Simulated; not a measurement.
# The complex V_O-C_P in YPO4 (I4_1/amd) at charge +2, part 2 of 2

One charge state (+2) of a complex in YPO4 (I4_1/amd), run in a cell of 48 host atoms with 1 site emptied and C put on another atom's site.

Plane-wave PAW DFT, PBEsol; relaxation and single points of a defect supercell at fixed charge in a uniform background.

So far: Starting point; Relaxing the atoms, PBEsol.

**2. Relaxing the atoms, PBEsol (continued)**

Level of this step: plane-wave PAW DFT, PBEsol; relaxation of all atoms of a defect supercell at fixed charge in a uniform background.

The steps of the relaxation:

| step | energy less that of the first step (eV) | largest force component (eV/Å) |
| --- | --- | --- |
| 1 | 0.0000 | 7.2689 |
| 2 | -3.5987 | 4.8467 |
| 3 | -6.1073 | 1.9424 |
| 4 | -6.3012 | 0.9113 |
| 5 | -6.3768 | 0.1355 |
| 6 | -6.3810 | 0.0874 |
| 7 | -6.3819 | 0.0098 |
| 8 | -6.3819 | 0.0098 |

The atoms that moved most (Å, from the sites as typed, ahead of the random displacement, the mean shift of all atoms taken out):

```csv
atom,dx,dy,dz,length
C12,-0.449,0.001,0.272,0.525
O43,-0.144,0.113,-0.092,0.205
O36,-0.142,-0.111,-0.094,0.204
O27,0.160,0.000,0.092,0.184
Y3,0.166,-0.001,-0.012,0.166
Y7,-0.076,0.000,-0.059,0.097
O33,-0.010,0.000,0.090,0.091
O31,-0.061,-0.011,-0.039,0.073
```

The largest force component ends at 0.0098 eV/Å, within the tolerance of 0.02 eV/Å. The energy fell by 6.38 eV, counted from the randomly displaced start.

Neighbours of the ideal centre at the end:

```csv
atom,distance (Å)
C12,1.290
O27,1.695
O43,1.891
O36,1.896
Y7,2.668
O30,3.002
O20,3.009
O19,3.184
Y3,3.185
O31,3.186
```

**3. Single point on the relaxed structure**

This run also reports how far each state near the gap is spread, and the spin density at the nuclei.

Contents of qp2_M1.point/input.yaml:

```yaml
crystal:
  checkpoint: "../qp2_M1.relax.run"
  host: checkpoint
total_charge: 2
basis:
  ecutwfc: 420
  xc_grid: 2
hamiltonian:
  xc: pbesol
kpoints:
  mp_grid: { grid: [1, 1, 1] }
magnetization:
  spin_polarized: true
  initial_magnetization: 1
  spin_locking: { lock_magnetization: hard }
scf:
  occupations: { method: fixed }
  max_iter: 60
output:
  forces: true
  eigenvalues: true
  charged_corrections:
    epsilon: [3.21, 3.21, 3.63]
    static_epsilon: [8.66, 8.66, 9.87]
    defect_position: [0.791602, 0.378926, 0.208398]
  eigenstates: { localisation: true }
  populations: true
  efg: {}
checkpoint:
  read: "../qp2_M1.relax.run"
  write: "../qp2_M1.point.run"
  compress: false
  write_wavefunctions: false
  write_every: 100000
```

On the command line:

```bash
> dft run input.yaml --threads 2 --pin off --max-ram 3768MiB --backend cpu --events-out ev --progress --plain --runs-dir out
```

Numbers of over 12 decimals in the logs are rounded to 6 here.

The log of the run:

```text
[...]
crystal.checkpoint: the structure is that of <dir>, a `relax` run, at its step 8: its result, under pbesol at a charge of 2 e; 47 atoms read, 0 with a starting moment; crystal.structure_sha256 for this input is
Y: output.efg is read without spin–orbit coupling, which moves field gradients at and beside such atoms by some per cent and up to a factor of two; PAW files take it under magnetization.noncollinear and magnetization.spin_orbit
[...]
Crystal: 47 atoms, lattice volume = 570.072 Å³
Basis set: ecut = 420 eV, 11153 PW (Γ), exchange–correlation on 128×128×144 points (8 copies of the dense FFT grid, shifted against one another)
Bands: 203, of which v1, the nominal top of the filled ones, is band 156 counted from 1 (155 counted from 0)
Symmetry: 1 space group operations
[...]
k-points: 1
[...]
Starting moments: Σ|m| = 1 μB on 47 of 47 sites; this step starts from the density that it was given
[...]
SCF iter   1: F=—  HF=-53252.800492 eV  |F-HF|=—  |Δ(HF+E_count)|=         —  Δρ=8.26e-7 (↑7.98e-7 ↓8.26e-7)  dr2=1.08e-8  dr2_m=2.15e-10  M=1.000 μB ∫|m|=1.161 μB  β_m=0.30  ethr=1.10e-11  ⟨swp⟩=3.0  Hψ=992  notcnv=0
[...]
SCF iter   2: F=-53252.800492 eV  HF=-53252.800492 eV  |F-HF|=8.61e-9  |Δ(HF+E_count)|=   4.64e-9  Δρ=6.12e-7 (↑5.99e-7 ↓6.12e-7)  dr2=6.94e-9  dr2_m=1.14e-10  M=1.000 μB ∫|m|=1.161 μB  ethr=3.48e-12  ⟨swp⟩=2.0  Hψ=709  notcnv=0
SCF 1 converged in 2 iterations: F = -53252.800492 eV  dr2 = 6.94e-9
[...]
SCF converged after 2 iterations
Magnetization: 1.0000 μB (156.0000 up, 155.0000 down)
Absolute magnetization: 1.1616 μB (∫|ρ↑−ρ↓|, with the PAW one-centre terms)
[...]
Per-site moments (μB) at R_I (Å): [(-0.00133821, 0.932106), (-0.00128844, 0.946586), (-0.000987219, 0.902194), [... 44 left out ...]
Free energy (F): -53252.800492 eV
[...]
Internal energy: -53252.800492 eV  (E = F + TS)
E sigma→0 (E₀):  -53252.800492 eV
Fermi energy:    6.280817 (↑ 6.280817, ↓ 6.122867) eV
[...]
--- Forces (eV/Å), atoms counted from 1 ---
  atom   1  Y     -0.00468195     0.00074321     0.00052128
  atom   2  Y      0.00036062     0.00069790    -0.00132367
  atom   3  Y     -0.00130509     0.00201008     0.00077228
  [... 3 atoms left out ...]
  atom   7  Y     -0.00363677    -0.00126299     0.00326940
  [... 4 atoms left out ...]
  atom  12  C      0.00355963    -0.00167873     0.00978900
  [... 6 atoms left out ...]
  atom  19  O      0.00418958    -0.00340953     0.00342268
  atom  20  O     -0.00012499     0.00164366    -0.00063185
  [... 6 atoms left out ...]
  atom  27  O     -0.00439224     0.00142211    -0.00912012
  [... 2 atoms left out ...]
  atom  30  O      0.00079405    -0.00151344    -0.00029779
  atom  31  O      0.00409099     0.00348654     0.00337160
  [... 4 atoms left out ...]
  atom  36  O     -0.00184175    -0.00422372     0.00465992
  [... 6 atoms left out ...]
  atom  43  O      0.00212118    -0.00220461    -0.00181259
  [... 4 atoms left out ...]
  max |Σ_I F_I| component: 5.72e-5 eV/Å
--- PAW observables at the nuclei: V_zz in 10²¹ V/m², potentials from the cell's mean, atoms counted from 1 ---
  [... 4 lines on atoms farther from the defect left out ...]
  atom   3  Y  V_zz =   +11.235203   η = 0.6110   by run symmetry: allowed
            electrostatic potential = -5713.793977 V   contact ρ = 443145.134552 e/Å³   contact ρ_s (e/Å³): all electrons -0.027847, valence -0.027926
  [... 6 lines on atoms farther from the defect left out ...]
  atom   7  Y  V_zz =    +6.628831   η = 0.5642   by run symmetry: allowed
[...]
atom  12  C  V_zz =    +2.246163   η = 0.1133   by run symmetry: allowed
[...]
atom  19  O  V_zz =    +8.106547   η = 0.0645   by run symmetry: allowed
[...]
atom  20  O  V_zz =    +8.142290   η = 0.0397   by run symmetry: allowed
[...]
atom  27  O  V_zz =   +11.586520   η = 0.8078   by run symmetry: allowed
[...]
atom  30  O  V_zz =    +8.141797   η = 0.0394   by run symmetry: allowed
[...]
atom  31  O  V_zz =    +8.107230   η = 0.0640   by run symmetry: allowed
[...]
atom  36  O  V_zz =   +10.809601   η = 0.6378   by run symmetry: allowed
[...]
atom  43  O  V_zz =   +10.813472   η = 0.6369   by run symmetry: allowed
[...]
F Makov-Payne    = n/a  (the rows are of the electrons' constant alone; dft place-levels tells what screens the charge)
[...]
--- Band table (eV) ---
[...]
--- Löwdin populations: 47 sites ---
  site symbol       q [e]    m [muB]
     0      Y      9.7345    -0.0061
     1      Y      9.7360    -0.0056
     2      Y      9.7073    -0.0045
  [... 3 atoms left out ...]
     6      Y      9.7035    -0.0058
  [... 4 atoms left out ...]
    11      C      3.2782    -0.0101
  [... 6 atoms left out ...]
    18      O      6.7042     0.0180
    19      O      6.7005     0.0330
  [... 6 atoms left out ...]
    26      O      6.4132     0.0877
  [... 2 atoms left out ...]
    29      O      6.7005     0.0330
    30      O      6.7042     0.0180
  [... 4 atoms left out ...]
    35      O      6.4033     0.0684
  [... 6 atoms left out ...]
    42      O      6.4033     0.0683
  [... 4 atoms left out ...]
  spilling = 0.010432 (of n_electrons = 311.000000)
```

Elapsed: 18 s, on 2 threads of Arm Neoverse V2, shared host; peak memory 0.99 GiB.

States next to the filling edge at the first k-point, on the run's own zero (eigenstates.tsv). The participation number counts the atoms that a state is spread over, of 47; bands count from 0.

| spin | band | energy (eV) | occupation | participation | largest share on | share |
| --- | --- | --- | --- | --- | --- | --- |
| down | 149 | 5.854 | 1.00 | 17.3 | O24 | 0.11 |
| down | 150 | 5.889 | 1.00 | 22.3 | O35 | 0.07 |
| down | 151 | 5.901 | 1.00 | 12.2 | O44 | 0.16 |
| down | 152 | 5.979 | 1.00 | 10.5 | O18 | 0.12 |
| down | 153 | 6.048 | 1.00 | 10.1 | O26 | 0.12 |
| down | 154 | 6.123 | 1.00 | 8.3 | O27 | 0.22 |
| down | 155 | 6.400 | 0.00 | 27.1 | O27 | 0.08 |
| down | 156 | 11.344 | 0.00 | 9.8 | Y3 | 0.22 |
| down | 157 | 11.819 | 0.00 | 7.6 | C12 | 0.31 |
| down | 158 | 12.389 | 0.00 | 6.7 | Y7 | 0.35 |
| down | 159 | 12.489 | 0.00 | 17.8 | Y7 | 0.20 |
| up | 150 | 5.809 | 1.00 | 23.0 | O25 | 0.07 |
| up | 151 | 5.828 | 1.00 | 11.2 | O44 | 0.13 |
| up | 152 | 5.879 | 1.00 | 10.9 | O18 | 0.12 |
| up | 153 | 5.949 | 1.00 | 10.0 | O26 | 0.12 |
| up | 154 | 5.973 | 1.00 | 9.0 | O27 | 0.20 |
| up | 155 | 6.281 | 1.00 | 31.1 | O32 | 0.04 |
| up | 156 | 11.337 | 0.00 | 9.8 | Y3 | 0.22 |
| up | 157 | 11.811 | 0.00 | 7.6 | C12 | 0.31 |
| up | 158 | 12.386 | 0.00 | 6.7 | Y7 | 0.35 |
| up | 159 | 12.480 | 0.00 | 17.8 | Y7 | 0.20 |
| up | 160 | 12.495 | 0.00 | 5.6 | Y3 | 0.38 |

Under PBEsol at the zone centre alone, the highest filled state is spin up, spread over 31 of 47 atoms, and the lowest empty one, 0.12 eV above it, is spin down, spread over 27 of 47 atoms.

Valence electrons by atom (Löwdin), nearest atoms first, with the excess over far atoms of the same element, which can also hold differences between inequivalent host sites (the log counts sites from 0):

```csv
atom,distance from the centre (Å),electrons,excess
C12,1.29,3.278,-
O27,1.70,6.413,-0.281
O43,1.89,6.403,-0.291
O36,1.90,6.403,-0.291
Y7,2.67,9.704,-0.047
O30,3.00,6.701,0.007
O20,3.01,6.701,0.007
O19,3.18,6.704,0.010
```

The largest moments in the atoms' spheres: O27 0.05, O36 0.04, O43 0.04, O32 0.04, O34 0.04, O33 0.03 μB.

Contact couplings A = (2/3) μ0 ge μB gN μN ρs / (2S h), for each element's most abundant magnetic isotope:

```
atom  isotope  distance from the centre (Å)  contact spin density (e/Å³)  A (MHz)
 P13      31P                          3.62                      -0.0506    -13.6
 P15      31P                          3.62                      -0.0506    -13.6
  P9      31P                          5.15                      -0.0489    -13.1
 P11      31P                          5.16                      -0.0489    -13.1
 P14      31P                          4.55                      -0.0463    -12.4
 P10      31P                          5.55                      -0.0286     -7.7
 P16      31P                          3.42                      -0.0269     -7.2
 C12      13C                          1.29                      -0.0391     -6.5
 O27      17O                          1.70                       0.0320     -2.9
  Y5      89Y                          3.53                      -0.0610      2.0
```

From the caveats of place-levels on the PBEsol run of this state at the zone centre alone, each cut to its opening words:

- charge +2 (1 μB): how wide its charge is, is not read beside other atoms or cores, and a band state would take no correction
- charge +2 (1 μB): its only k-point is the zone centre, where a defect's energies can be off by tenths of an eV or more
- charge +2 (1 μB): a band-filling correction moves a carrier to the host's band edge, which changes its energy by -0.413 eV
- charge +2 (1 μB): the far atoms show a dipole or second moment of the defect's charge, for which the correction takes or leaves out 0.054 eV: further moments aren't read, and [...]
- charge +2 (1 μB): its displacements don't fall off away from the defect: farther atoms stand 0.018 Å off the host's places
- charge +2 (1 μB): flagged: stability check not made

**4. Summary of results**

```
charge                                                                 : +2
total moment                                                           : 1.00 μB, locked in the input
energy gained in the first finished relaxation of this state as set up : 6.38 eV, from the randomly displaced start
largest displacement from the ideal sites                              : 0.53 Å
atoms nearest to the centre                                            : C 1.29, O 1.70, O 1.89, O 1.90, Y 2.67, O 3.00, O 3.01 Å
highest filled state at the first k-point                              : spin up, spread over 31 of 47 atoms
lowest empty state at the first k-point                                : 0.12 eV above it, spin down, spread over 27 of 47 atoms
largest moment in an atom's sphere                                     : 0.05 μB on O27
```

What this shows: At charge +2 the cell relaxes by 6.38 eV from its start (a figure that depends in part on that start) in its first finished relaxation; after the last one (PBEsol) atoms stand up to 0.53 Å from the ideal sites; at the first k-point the highest filled state is spread over 31 of 47 atoms and the lowest empty one lies 0.12 eV above it. place-levels (PBEsol) holds charge +2 at 1 μB, and puts (+2/+1) at 0.00 eV (with band filling) above the valence top, with a gap of 6.08 eV. The energy fell by 6.382 eV from the randomly displaced start; against the sites as typed, C12 ends farthest off, by 0.53 Å, once the mean shift is taken out. Under PBEsol at the zone centre alone, the place-levels run that reads this state adds a band-filling term of -0.41 eV, which it does where it finds carriers beyond a band edge of the host. Under PBEsol the spin or a carrier reads as spread out; as far as it is, those hyperfine couplings shrink as the cell grows and aren't those of a centre alone. Keep in mind: sampling at the zone centre alone can move energies of charged and open-shell states by tenths of an eV or more in cells of this size; PBEsol makes the gap too small and tends to spread out bound carriers.

[Logs are printed without paths, hosts, clocks, repeated set-up lines and the standing remarks that a program may print on its own settings, such as how far it seeks lower states.]

[Hosts, paths, dates, database ids (printed as entryN), source tags and the programs' standing remarks are cut or masked in the printed files.]

[A defect's name tells the site on which it was built; relaxed atoms can leave that site.]

[For some hosts the program warned that the k-mesh of the response run may be too coarse for force constants and the static dielectric constant; such warnings are not shown here.]
